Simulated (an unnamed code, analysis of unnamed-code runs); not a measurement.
# AlN (P6_3mc): Be_Al, q = −1, part 2 of 2

Aim: the structure, spin and electronic states of Be_Al in AlN (P6_3mc) with charge −1. The model is a cell of 72 host atoms with 1 Al taken out and 1 Be put in.

unnamed code; plane-wave PAW DFT, PBE; relaxation and single points of a defect supercell at fixed charge in a uniform background.

So far: Set-up; Relaxation, PBE.

### 3. Levels and charges at this geometry

Level of this step: plane-wave PAW DFT, PBE; single point of a charged defect supercell on the structure relaxed with PBE; PAW set soft_1 (unnamed code).

The relaxed structure is kept and the sampling changed to a 2×2×2 shifted mesh. This run also reports how far each state near the gap is spread.

The sampling is now a 2×2×2 shifted mesh.

qm1.point/input.yaml

```yaml
crystal:
  checkpoint: "../qm1.relax_smeared.run"
  host: checkpoint
total_charge: -1
basis:
  ecutwfc: 420
  xc_grid: 2
hamiltonian:
  xc: pbe
  pseudopotentials: { kind: paw, paw: { folder: soft_1 } }
kpoints:
  mp_grid: { grid: [2, 2, 2], shift: [0.5, 0.5, 0.5] }
scf:
  occupations: { method: fermi_dirac, width: 0.01 }
  max_iter: 80
output:
  forces: true
  eigenvalues: true
  charged_corrections:
    epsilon: [4.49, 4.49, 4.72]
    static_epsilon: [8.15, 8.15, 9.65]
    defect_position: [0.444444, 0.555556, 0.499618]
  eigenstates: { localisation: true }
  populations: true
  band_densities: [{ bands: [v1, v1] }, { bands: [c1, c1] }]
  write_density: true
  write_potential: true
  volumetric_format: npy
  elf: true
checkpoint:
  read: "../qm1.relax_smeared.run"
  write: "../qm1.point.run"
  compress: false
  write_wavefunctions: false
  write_every: 100000
```

The run is started by

```sh
$ dft run input.yaml --threads 4 --pin off --max-ram 7536MiB --backend cpu --events-out ev --progress --plain --runs-dir out
```

Numbers of over 12 decimals in the logs are rounded to 6 here.

Output:

```text
[...]
Warning: the atoms were moved onto the symmetric positions of the space group found under crystal.symmetry.tolerance 1.0e-5 (fractional; [...]
Warning: crystal.symmetry: narrowed to the stabiliser of the k-point mesh — unitary ops 6 → 2; [...]
Warning: checkpoint.read: the run can stay near the saved state's solution: 20 site(s) moved relative to the saved geometry (max |Δs| = 1.769e-6 fractional); [...]
crystal.checkpoint: the structure is that of <dir>, a `relax` run, at its step 6: its result, under pbe at a charge of -1 e; 72 atoms read, 0 with a starting moment; crystal.structure_sha256 for this input is
[...]
Crystal: 72 atoms, lattice volume = 766.132 Å³
Basis set: ecut = 420 eV, 14913 PW (Γ), exchange–correlation on 128×128×144 points (8 copies of the dense FFT grid, shifted against one another)
Bands: 216, of which v1, the nominal top of the filled ones, is band 144 counted from 1 (143 counted from 0)
Symmetry: 2 space group operations
k-points: 3 of 8 (time reversal used)
[...]
iter 1 solved again at ethr=3.78e-5 eV; its pass at ethr=3.10e-3 eV (dr2=1.09e-1 eV) is discarded
[...]
SCF iter   7: F=-32818.511674 eV  HF=-32818.511674 eV  |F-HF|=1.41e-8  |Δ(HF+E_count)|=   1.84e-7  Δρ=2.58e-6  dr2=4.93e-8  ethr=3.47e-11  ⟨swp⟩=11.3  Hψ=3781  notcnv=0
SCF 1 converged in 7 iterations: F = -32818.511674 eV  dr2 = 4.93e-8
[...]
SCF converged after 7 iterations
Free energy (F): -32818.511674 eV
[...]
Internal energy: -32818.511674 eV  (E = F + TS)
E sigma→0 (E₀):  -32818.511674 eV
Fermi energy:    9.174258 eV
[...]
--- Forces (eV/Å), atoms counted from 1 ---
  atom   1  Al     0.00099265    -0.00457420     0.06972907
  atom   2  Al    -0.00807347    -0.01021440     0.06497025
  [... 8 atoms left out ...]
  atom  11  N      0.07221298     0.03905583    -0.08361421
  [... 1 atom left out ...]
  atom  13  Al    -0.00843730    -0.00595537     0.07158922
  [... 19 atoms left out ...]
  atom  33  Al     0.00422877    -0.00244148     0.06934764
  atom  34  Be    -0.00123915     0.00071542     0.07679134
  atom  35  N     -0.06973267     0.04026017    -0.08376345
  [... 1 atom left out ...]
  atom  37  Al     0.01033414    -0.00596642     0.07171242
  [... 2 atoms left out ...]
  atom  40  N     -0.00143900     0.00083081    -0.09664604
  atom  41  Al     0.00090043     0.00326912     0.06931102
  [... 1 atom left out ...]
  atom  43  N      0.00228316    -0.08206619    -0.08361421
  [... 1 atom left out ...]
  atom  45  Al     0.00093886     0.01028460     0.07158922
  [... 27 atoms left out ...]
  max |Σ_I F_I| component: 9.57e-5 eV/Å
[...]
F Makov-Payne    = n/a  (the rows are of the electrons' constant alone; dft place-levels tells what screens the charge)
[...]
--- Band table (eV) ---
[...]
[... further k-points left out ...]
--- Löwdin populations: 72 sites ---
  site symbol       q [e]
     0     Al      1.9394
     1     Al      1.9524
  [... 8 atoms left out ...]
    10      N      6.1345
  [... 1 atom left out ...]
    12     Al      1.9520
  [... 19 atoms left out ...]
    32     Al      1.9569
    33     Be      0.4352
    34      N      6.1345
  [... 1 atom left out ...]
    36     Al      1.9520
  [... 2 atoms left out ...]
    39      N      6.1428
    40     Al      1.9569
  [... 1 atom left out ...]
    42      N      6.1345
  [... 1 atom left out ...]
    44     Al      1.9520
  [... 27 atoms left out ...]
  spilling = 0.008402 (of n_electrons = 288.000000)
--- Band densities, each state counted as filled ---
  window                                       electrons  max residual (eV)  cut levels
  bands: [v1, v1]                               2.000000             2.2e-9           0
  bands: [c1, c1]                               2.000000             2.0e-4           0
```

Elapsed: 36 s, on 4 threads of Arm Neoverse V1, shared host; peak memory 2.5 GiB.

Reading the cycles: dr2 is the Hartree energy of the density residual (eV), the measure of convergence; HF is the Harris–Foulkes estimate of the energy, which meets the free energy F at convergence.

Under PBE at a 2×2×2 shifted mesh the largest force component on this structure is 0.10 eV/Å.

States next to the filling edge at the first k-point, on the run's own zero (eigenstates.tsv). The participation number counts the atoms that a state is spread over, of 72; bands count from 0.

| spin | band | energy (eV) | occupation | participation | largest share on | share |
| --- | --- | --- | --- | --- | --- | --- |
| both | 138 | 6.352 | 2.00 | 39.4 | N35 | 0.05 |
| both | 139 | 6.435 | 2.00 | 24.9 | N43 | 0.11 |
| both | 140 | 6.499 | 2.00 | 38.3 | N35 | 0.05 |
| both | 141 | 6.595 | 2.00 | 33.8 | N11 | 0.07 |
| both | 142 | 6.682 | 2.00 | 14.9 | N35 | 0.18 |
| both | 143 | 6.800 | 2.00 | 16.7 | N40 | 0.18 |
| both | 144 | 12.029 | 0.00 | 67.3 | Al57 | 0.02 |
| both | 145 | 12.046 | 0.00 | 66.0 | Al30 | 0.02 |
| both | 146 | 12.091 | 0.00 | 67.1 | N63 | 0.02 |
| both | 147 | 12.348 | 0.00 | 63.3 | Al54 | 0.03 |
| both | 148 | 12.399 | 0.00 | 64.6 | Al17 | 0.03 |

Under PBE at the first k-point of a 2×2×2 shifted mesh, the highest filled state is spread over 17 of 72 atoms, and the lowest empty one, 5.23 eV above it, is spread over 67 of 72 atoms.

Valence electrons by atom (Löwdin), nearest atoms first, with the excess over far atoms of the same element, which can also hold differences between inequivalent host sites (the log counts sites from 0):

| atom | distance from the centre (Å) | electrons | excess |
| --- | --- | --- | --- |
| Be34 | 0.02 | 0.435 | - |
| N43 | 1.84 | 6.135 | 0.117 |
| N35 | 1.85 | 6.134 | 0.117 |
| N11 | 1.85 | 6.135 | 0.117 |
| N40 | 1.87 | 6.143 | 0.125 |
| Al45 | 3.03 | 1.952 | 0.014 |
| Al37 | 3.04 | 1.952 | 0.014 |
| Al13 | 3.04 | 1.952 | 0.014 |

Smooth density of the highest filled band in the ac plane at fractional y = 0.556, through the centre, with atoms of Al and N and Be within 0.45 Å of it.

Ten steps, logarithmic in the rise over the least value, from '_' (0.00 Å⁻³) to '@' (0.36 Å⁻³), each cell a mean:
```
____________________________________________________
______________________________..____________________
______________..______________....__________________
____________________......__________________________
____..____________::--====--..__________..__________
__::----..______::==**####++--..______::--::..______
..::====::______..--**@@%%++::______..--==--..______
__::--==--..______::++@@%%==..______..--==--..______
__::--==::..____..==##@@@@**--______..--==--..______
__..::::..________--++####++::________..::..________
__________________..--++==::________________________
__________....::......::......::::..________________
__________....::::....::::::::::::..________________
____________..______..............__________________
__________......______________......________________
____________....______________......________________
____....____________......______________..__________
__..----::..______..--====::________..----::..______
__::==++--..______..--**++--..______::==++--..______
__::====--..______..--++==::________::==++--..______
..::====::________..--**++--________..--==--::______
__..::::..________..::----::__________..::::..______
____..______________......______________..__________
____________________________________________________
```
Columns run along a (9.4 Å), rows up along c (10.0 Å). Atoms in or near the plane, at fractional coordinates: Al at (0.11, 0.50), N at (0.11, 0.19), Al at (0.11, 0.00), N at (0.11, 0.69), Be at (0.44, 0.50), N at (0.44, 0.19), Al at (0.44, 0.00), N at (0.44, 0.69), Al at (0.77, 0.50), N at (0.78, 0.19), Al at (0.78, 0.00), N at (0.78, 0.69).

Smooth density of the lowest empty band in the ac plane at fractional y = 0.556, through the centre, with atoms of Al and N and Be within 0.45 Å of it.

Values in units of 1e-2 Å⁻³, 13 rows by 16 columns, each cell a mean:
```
0.1 0.2 0.1 0.1 0.1 0.1 0.2 0.2 0.1 0.0 0.1 0.1 0.1 0.1 0.1 0.1
0.2 0.3 0.3 0.1 0.1 0.2 0.3 0.3 0.2 0.1 0.1 0.1 0.2 0.2 0.2 0.2
0.2 0.1 0.1 0.2 0.4 0.3 0.1 0.1 0.1 0.2 0.2 0.1 0.1 0.1 0.3 0.4
0.2 1.4 0.9 0.1 0.2 0.1 0.8 1.4 0.2 0.1 0.1 0.4 1.4 0.6 0.1 0.2
0.1 0.7 0.5 0.1 0.1 0.1 0.3 0.4 0.1 0.1 0.1 0.2 0.7 0.4 0.1 0.1
0.2 0.1 0.1 0.2 0.2 0.2 0.2 0.1 0.1 0.1 0.2 0.1 0.1 0.1 0.2 0.2
0.2 0.1 0.1 0.1 0.1 0.1 0.1 0.1 0.1 0.1 0.1 0.1 0.0 0.1 0.1 0.1
0.1 0.2 0.2 0.1 0.1 0.1 0.1 0.2 0.1 0.0 0.0 0.1 0.1 0.1 0.1 0.1
0.3 0.2 0.2 0.3 0.4 0.4 0.2 0.2 0.2 0.3 0.2 0.2 0.1 0.2 0.4 0.4
0.2 0.5 0.4 0.3 0.5 0.3 0.3 0.5 0.2 0.3 0.3 0.2 0.5 0.3 0.4 0.5
0.3 2.0 1.2 0.1 0.2 0.1 1.2 1.8 0.3 0.1 0.2 0.5 1.8 0.9 0.1 0.2
0.2 0.2 0.2 0.2 0.3 0.2 0.2 0.3 0.2 0.2 0.2 0.1 0.2 0.2 0.3 0.4
0.4 0.1 0.1 0.3 0.4 0.4 0.2 0.1 0.2 0.2 0.2 0.2 0.1 0.2 0.4 0.4
```
Columns run along a (9.4 Å), rows up along c (10.0 Å). Atoms in or near the plane, at fractional coordinates: Al at (0.11, 0.50), N at (0.11, 0.19), Al at (0.11, 0.00), N at (0.11, 0.69), Be at (0.44, 0.50), N at (0.44, 0.19), Al at (0.44, 0.00), N at (0.44, 0.69), Al at (0.77, 0.50), N at (0.78, 0.19), Al at (0.78, 0.00), N at (0.78, 0.69).

Electrostatic potential energy in the ac plane at fractional y = 0.556, through the centre, with atoms of Al and N and Be within 0.45 Å of it. With pseudopotentials it is smooth inside the atoms' cores, unlike the true potential.

Ten even steps from '0' (-35 eV) to '9' (11 eV), each cell a mean:
```
76897699977986799867976899
87666899986667899976667999
99888999998889999998889999
99999999999999999999999999
99999988899999988899999888
88778876788789877898688877
85104877784116877872027877
94002888882004988971017988
98437999996348999995359999
98778999999889999987789999
86676799996457999866767999
76998689984015999868986899
86897699985226999868976899
97666899998778999976668999
99888999999999999998889999
99999999999999999999999999
99999987899999887899999888
88778876788778876888688867
85103887884016877872027877
95002898982005998971017988
98436999996348999985359999
98778999998778999987778999
86676799976766899866767899
76997689867996799868986899
```
Columns run along a (9.4 Å; values clipped at the 3rd and 97th percentile), rows up along c (10.0 Å). Atoms in or near the plane, at fractional coordinates: Al at (0.11, 0.50), N at (0.11, 0.19), Al at (0.11, 0.00), N at (0.11, 0.69), Be at (0.44, 0.50), N at (0.44, 0.19), Al at (0.44, 0.00), N at (0.44, 0.69), Al at (0.77, 0.50), N at (0.78, 0.19), Al at (0.78, 0.00), N at (0.78, 0.69).

From the caveats of place-levels on the PBE run of this state at a 2×2×2 shifted mesh, each cut to its opening words:

- charge −1: it parts from the run at its places by a charge that spreads by about 3 Å along one vector (1.7 Å or more is wide), by its potential at epsilon [4.49, 4.49, [...]

### 4. Results

| Item | Value |
| --- | --- |
| charge | −1 |
| total moment | none, the run has no spin polarisation |
| energy gained in the first finished relaxation of this state as set up | 2.38 eV, from the randomly displaced start |
| largest displacement from the ideal sites | 0.06 Å |
| neighbours of Be34 | N 1.85, N 1.85, N 1.85, N 1.85, Al 3.02, Al 3.02, Al 3.02, Al 3.06, Al 3.06, Al 3.06 Å |
| move of Be34 off its site | 0.02 Å |
| highest filled state at the first k-point | spread over 17 of 72 atoms |
| lowest empty state at the first k-point | 5.23 eV above it, spread over 67 of 72 atoms |

What this shows: At charge −1 the cell relaxes by 2.38 eV from its start (a figure that depends in part on that start) in its first finished relaxation; after the last one (PBE) atoms stand up to 0.06 Å from the ideal sites; at the first k-point the highest filled state is spread over 17 of 72 atoms and the lowest empty one lies 5.23 eV above it. place-levels (PBE) holds charge −1 at 0 μB. The energy fell by 2.379 eV from the randomly displaced start; against the sites as typed, N11 ends farthest off, by 0.06 Å, once the mean shift is taken out. Against a neutral run at the same places, place-levels reads the difference in charge as wide (2.97 Å where it is widest against the cell, wide from 1.74 Å); the carrier so read can be that of either run. Keep in mind: PBE makes the gap too small and tends to spread out bound carriers.

[Logs are printed without paths, hosts, clocks, repeated set-up lines and the standing remarks that a program may print on its own settings, such as how far it seeks lower states.]

[Hosts, paths, dates, database ids (printed as entryN), source tags and the programs' standing remarks are cut or masked in the printed files.]

[A defect's name tells the site on which it was built; relaxed atoms can leave that site.]

[For some hosts the program warned that the k-mesh of the response run may be too coarse for force constants and the static dielectric constant; such warnings are not shown here.]
